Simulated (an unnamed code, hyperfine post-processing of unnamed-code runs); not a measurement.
# Fermi-contact shifts in CaNiSi2O6 (Pyroxene-ideal), part 2 of 2

Aim: the shifts that the unpaired electrons of Ni give to the NMR lines of 29Si, 17O and 43Ca in CaNiSi2O6 (Pyroxene-ideal) at 340 K.

DFT, PBEsol+U, plane-wave PAW, default files, collinear spin, scalar-relativistic.

So far. Step 2 (Saturated spin state): Spin density in the ab plane of the conventional cell at fractional z = 0.250, with atoms of Ni and Ca and Si within 0.2 Å of it.

**3. One ion reversed at a time**

Above the ordering point the moments are not free: their couplings set the Weiss constant, which scales every shift. Reversing one ion measures these couplings, and shows at once how much of each shift that ion sends.

input.yaml

```yaml
crystal:
  lattice:
    - [4.862, -4.5215, 0.0]
    - [4.862, 4.5215, 0.0]
    - [-1.6566476111, 0.0, 4.9511978038]
  atoms:
    - { symbol: Ni, position: [0.9092413511, 0.0907586489, 0.25], spin: -1.7 }
    - { symbol: Ni, position: [0.0907586489, 0.9092413511, 0.75], spin: 1.7 }
    - { symbol: Ca, position: [0.291068484, 0.708931516, 0.25] }
    - { symbol: Ca, position: [0.708931516, 0.291068484, 0.75] }
    - { symbol: Si, position: [0.3813109269, 0.1963829056, 0.2289336948] }
    - { symbol: Si, position: [0.8036170944, 0.6186890731, 0.2710663052] }
    - { symbol: Si, position: [0.6186890731, 0.8036170944, 0.7710663052] }
    - { symbol: Si, position: [0.1963829056, 0.3813109269, 0.7289336948] }
    - { symbol: O, position: [0.3675518555, 0.343978248, 0.0081108447] }
    - { symbol: O, position: [0.656021752, 0.6324481445, 0.4918891553] }
    - { symbol: O, position: [0.6324481445, 0.656021752, 0.9918891553] }
    - { symbol: O, position: [0.343978248, 0.3675518555, 0.5081108447] }
    - { symbol: O, position: [0.6113831903, 0.106684516, 0.3121331507] }
    - { symbol: O, position: [0.893315484, 0.3886168097, 0.1878668493] }
    - { symbol: O, position: [0.3886168097, 0.893315484, 0.6878668493] }
    - { symbol: O, position: [0.106684516, 0.6113831903, 0.8121331507] }
    - { symbol: O, position: [0.1992800743, 0.0295001849, 0.1453678547] }
    - { symbol: O, position: [0.9704998151, 0.8007199257, 0.3546321453] }
    - { symbol: O, position: [0.8007199257, 0.9704998151, 0.8546321453] }
    - { symbol: O, position: [0.0295001849, 0.1992800743, 0.6453678547] }
magnetization:
  spin_polarized: true
kpoints:
  mp_grid: { grid: [3, 3, 4] }
scf:
  lower_state_search: "off"
  occupations: { method: fermi_dirac, width: 0.02 }
hamiltonian:
  xc: pbesol
  hubbard: [{ species: Ni, l: d, u_eff: 5 }]
output:
  efg:
    contact_densities: true
    quadrupole_moments_barn: { Ni: 0.162, Ca: -0.0408, O: -0.02558 }
  forces: false
```

Run with:

```sh
$ dft run input.yaml --threads 4 --pin off --max-ram 8192MiB --backend cpu --events-out ev --progress --plain --runs-dir out
```

What it wrote:

```text
[a pick of lines, long numbers rounded; other set-up, energy and force rows are left out]
[...]
atom   1  Ni V_zz =    -3.490194   η = 0.1087   by run symmetry: allowed   C_q = -13.6716 MHz
[...]
atom   2  Ni V_zz =    -3.490195   η = 0.1087   by run symmetry: allowed   C_q = -13.6716 MHz
[...]
atom   3  Ca V_zz =    +4.854303   η = 0.7154   by run symmetry: allowed   C_q = -4.7890 MHz
[...]
atom   4  Ca V_zz =    +4.854303   η = 0.7154   by run symmetry: allowed   C_q = -4.7890 MHz
[...]
atom   5  Si V_zz =    -3.945126   η = 0.7279   by run symmetry: allowed
[...]
atom   6  Si V_zz =    -3.945126   η = 0.7279   by run symmetry: allowed
[...]
atom   7  Si V_zz =    -3.945126   η = 0.7279   by run symmetry: allowed
[...]
atom   8  Si V_zz =    -3.945126   η = 0.7279   by run symmetry: allowed
[...]
atom   9  O  V_zz =    +7.709912   η = 0.1318   by run symmetry: allowed   C_q = -4.7687 MHz
[...]
atom  10  O  V_zz =    +7.709912   η = 0.1318   by run symmetry: allowed   C_q = -4.7687 MHz
[...]
atom  11  O  V_zz =    +7.709912   η = 0.1318   by run symmetry: allowed   C_q = -4.7687 MHz
[...]
atom  12  O  V_zz =    +7.709912   η = 0.1318   by run symmetry: allowed   C_q = -4.7687 MHz
[...]
atom  13  O  V_zz =    +5.981784   η = 0.0891   by run symmetry: allowed   C_q = -3.6999 MHz
[...]
atom  14  O  V_zz =    +5.981784   η = 0.0891   by run symmetry: allowed   C_q = -3.6999 MHz
[...]
atom  15  O  V_zz =    +5.981785   η = 0.0891   by run symmetry: allowed   C_q = -3.6999 MHz
[...]
atom  16  O  V_zz =    +5.981785   η = 0.0891   by run symmetry: allowed   C_q = -3.6999 MHz
[...]
atom  17  O  V_zz =    +4.465059   η = 0.7304   by run symmetry: allowed   C_q = -2.7617 MHz
[...]
atom  18  O  V_zz =    +4.465059   η = 0.7304   by run symmetry: allowed   C_q = -2.7617 MHz
[...]
atom  19  O  V_zz =    +4.465059   η = 0.7304   by run symmetry: allowed   C_q = -2.7617 MHz
[...]
atom  20  O  V_zz =    +4.465059   η = 0.7304   by run symmetry: allowed   C_q = -2.7617 MHz
[...]
Occupation matrices written to <dir>
```

Elapsed: 38 s, on 4 threads of Intel Xeon at 2.80GHz (Skylake/Cascade Lake), shared host; peak memory 1.1 GiB; 2.3 min of CPU time.

The parallel state has -24431.3847 eV at zero smearing. Each flip reverses one ion with all its periodic images. It gives an energy and, by half the change of the contact field, the share of that set of ions in each shift at 340 K (ppm; atoms of one site can get unlike shares):

```csv
atom reversed,energy (eV),change (meV),Si,O(1),O(2),O(3),Ca
Ni1,-24431.3825,2.2,140 / 2860,165 / 191,144 / 12100,8410 / 9190,-276 / -143
```

In mean-field theory Θ = ΔE (S + 1) / (6 S k_B): Θ = 9 K. Couplings between an ion and its own images are missing, but in this cell they lie beyond the nearest magnetic neighbours. Θ = 0 is used for the shifts.

**4. The ladder of functionals**

Spin transfer to the ligands hangs on how far the functional delocalises the open shell, so other levels show how much the fields depend on it.

Contact fields (T) with all moments parallel; times on 4 threads of Intel Xeon at 2.80GHz (Skylake/Cascade Lake), shared host. Each level takes the cutoff that its files ask for.

```csv
level,moment (μB),time,Si,O(1),O(2),O(3),Ca
PBEsol +U Ni 5 eV,4.00,35 s,1.14,0.135,4.65,6.68,-0.159
r2SCAN +U Ni 2 eV,4.00,56 s,1.05,0.130,4.98,7.33,-0.183
r2SCAN,4.00,65 s,1.14,0.139,5.47,7.98,-0.212
```

**5. Shifts at temperature**

The shift is δ = B · g μB (S + 1) / (3 k_B (T − Θ)) with g = 2; at 340 K and Θ = 0 K one tesla gives 2634 ppm. The anisotropy is a sum over point dipoles on the Ni ions, scaled alike; on atoms bound to Ni, spin in their own p shell adds an anisotropy that this leaves out.

```csv
site,nucleus,δ_iso (ppm),reduced anisotropy (ppm),asymmetry
Si,29Si,3000,447,0.46
O(1),17O,357,-204,0.90
O(2),17O,12200,1230,0.22
O(3),17O,17600,-1170,0.50
Ca,43Ca,-420,-290,0.16
```

The reduced anisotropy is δ_zz − δ_iso, with zz the principal value farthest from δ_iso. The Weiss constant adds its own doubt: exchange couplings from semilocal functionals with a U can miss even their sign, and a Θ lower by 100 K would lower every shift by 23 %.

**6. Results**

```json
{
 "spin of Ni": "1.00",
 "Weiss constant, mean field (rough, not used)": "9 K",
 "29Si contact shift at 340 K, Θ = 0 K": "3000 ppm",
 "17O contact shift at 340 K, Θ = 0 K": "357, 12200, 17600 ppm",
 "43Ca contact shift at 340 K, Θ = 0 K": "-420 ppm"
}
```

**Reading.** At 340 K the Ni moments shift 29Si on Si by 3000 ppm, 17O on O(1) by 357 ppm, 17O on O(2) by 12200 ppm, 17O on O(3) by 17600 ppm and 43Ca on Ca by -420 ppm, scaled with a pure Curie law. No measured Weiss constant is at hand, and the one from single flips is too rough to scale with, so the shifts are given for a pure Curie law; each 30 K of Θ would move them by about 9 %. The calculated Θ of 9 K would multiply them by 1.03. Over the levels shown that keep the moment, the field at Si runs from 1.05 T (r2SCAN +U Ni 2 eV) to 1.14 T (PBEsol +U Ni 5 eV). 1 further run of this session (trial settings, or flips that did not finish) is not shown. All this holds only well above the ordering temperature and the strongest exchange, neither of which is computed. The orbital (chemical) shift and the pseudocontact shift from g anisotropy are not included. g = 2 is used; Ni²⁺ has g near 2.2, which would raise the shifts by about a tenth. For anions bound to the magnetic ion the point-dipole anisotropy lacks the spin in their own p orbitals, and their lines are broad and relax fast. On O(1) total and valence fields differ by over a quarter of the total (by up to 0.26 times the total); that core part hangs on the functional and on the program's treatment of the cores, and where it exceeds the total neither size nor sign of the shift is settled. The dipole sum is for a spherical crystallite; bulk susceptibility, which broadens real lines, and quadrupolar couplings are left out.

[Logs are printed without paths, hosts, clocks, repeated set-up lines and the standing remarks that a program may print on its own settings, such as how far it seeks lower states.]

[Hosts, paths, dates, database ids (printed as entryN), source tags and the programs' standing remarks are cut or masked in the printed files.]
